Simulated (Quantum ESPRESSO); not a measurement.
# Calculated records

Some values are withheld and marked by numbers in brackets.

**E(q) of MnAu from supercells**

The structure is tetragonal, space group P4/mmm (No. 123). The conventional cell has a = 3.189 Å, b = 3.189 Å, c = 3.310 Å, α = 90.00°, β = 90.00°, γ = 90.00°. Nearest to Mn lie 8 Au at 2.80 Å. Au has 8 Mn at 2.80 Å nearest. Farther neighbours are not listed.

```
Mn Au
1.0
     3.18872    0.00000    0.00000
     0.00000    3.18872    0.00000
     0.00000    0.00000    3.30986
Mn Au
1 1
Direct
  0.50000 0.50000 0.50000
  0.00000 0.00000 0.00000
```

```
method              : PBE; plane waves with SPMS 1.0 PBE potentials, no spin-orbit coupling, flat spiral in a supercell (and 1 further level or step)
program             : Quantum ESPRESSO 7.5
settings of one run : SPMS 1.0 PBE, cutoff 816.34 eV, 12×6×6 k-mesh, 42 bands, fermi-dirac occupations, smearing width 0.136 eV, SCF threshold 2.00e-8, q (0, 0, 0) reciprocal lattice, mesh matched on, starting moments 3.5 0 μB
cost                : 5 runs, 44 min in all on 4 MPI ranks of Arm Neoverse V1, shared host (the runs of this entry)
notes               : Known weakness: gga takes another form for collinear and canted starts. Here a and a* are vectors of the cell in the input, which need not be the conventional cell, and only this direction was probed. The mesh is coarse, so differences of some ten meV can be noise in a metal.
lowest point        : [1]
highest point       : q = 0, 0 meV a seeded atom
```

Fill in the bracketed values.

[1] lowest point (MnAu): q = 0.5 along a*, -105 meV a seeded atom. The state at q = 0.5 lies 105 meV a seeded atom under the parallel one, with neighbouring cells opposed.

[Logs and program files are shortened in this print: banners, set-up blocks, solver, clock and traceback lines can be left out without a mark of their own.]

[Logs are printed without paths, hosts, clocks, repeated set-up lines and the standing remarks that a program may print on its own settings, such as how far it seeks lower states.]

[Hosts, paths, dates, database ids (printed as entryN), source tags and the programs' standing remarks are cut or masked in the printed files.]

[Where a cell is said to come from a database of computed structures, the database is the Materials Project.]
